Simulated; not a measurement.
G0W0 rungs for HgS (Cinnabar).

```xyz
6
Lattice="4.1450 0.0000 0.0000 -2.0725 3.5897 0.0000 0.0000 0.0000 9.4960" Properties=species:S:1:pos:R:3 pbc="T T T"
Hg    2.9836    0.0000    6.3307
Hg   -1.4918    2.5838    3.1653
Hg    0.5807    1.0058    0.0000
S     2.0265    0.0000    1.5827
S    -1.0132    1.7550    7.9133
S     1.0593    1.8347    4.7480
```

The cell and positions come from the Crystallography Open Database and are kept as given unless a step says otherwise. Spin-orbit coupling is left out unless a run names it. PAW set soft_2, made with PBE.

Runs so far (start PBE, default PAW files, 6×6×2 mesh). Times are wall times on 1 × NVIDIA H100 80GB HBM3 (shared by 6 runs) with 3 threads of AMD EPYC 7R13 (Zen 3), shared host, good to a factor of about two.

| bands summed | cutoff (eV) | gap on the mesh (eV) | time |
| --- | --- | --- | --- |
| 188 | 60 | 2.199 | 20 s |
| 460 | 120 | 2.225 | 41 s |

What should the next rung give, with 946 bands and screening to 200 eV, and where is the limit?

The error falls about as one over the bands when the cutoff rises with them. A line through the two highest rungs given predicts 2.234 eV; the run gave 2.235 eV, close to it. The two highest rungs put the limit near 2.245 eV, the pair below near 2.242 eV; their difference is a rough measure of what is unsettled in bands and cutoff; the mesh is a separate error.

Gaps are over the mesh's points; an edge off the mesh would be missed. Limits: not at the basis limit; no spin-orbit coupling.

[Paths, hosts, dates, memory and timing lines, banners, echoed tables and standing remarks are left out of the program output.]

[Logs are printed without paths, hosts, clocks, repeated set-up lines and the standing remarks that a program may print on its own settings, such as how far it seeks lower states.]

[Runs of the session that timed out or met a known fault of the program may be left out.]

[Cells called generated may have been cut or substituted from an entry of the Crystallography Open Database or the Materials Project.]

[Hosts, paths, dates, database ids (printed as entryN), source tags and the programs' standing remarks are cut or masked in the printed files.]
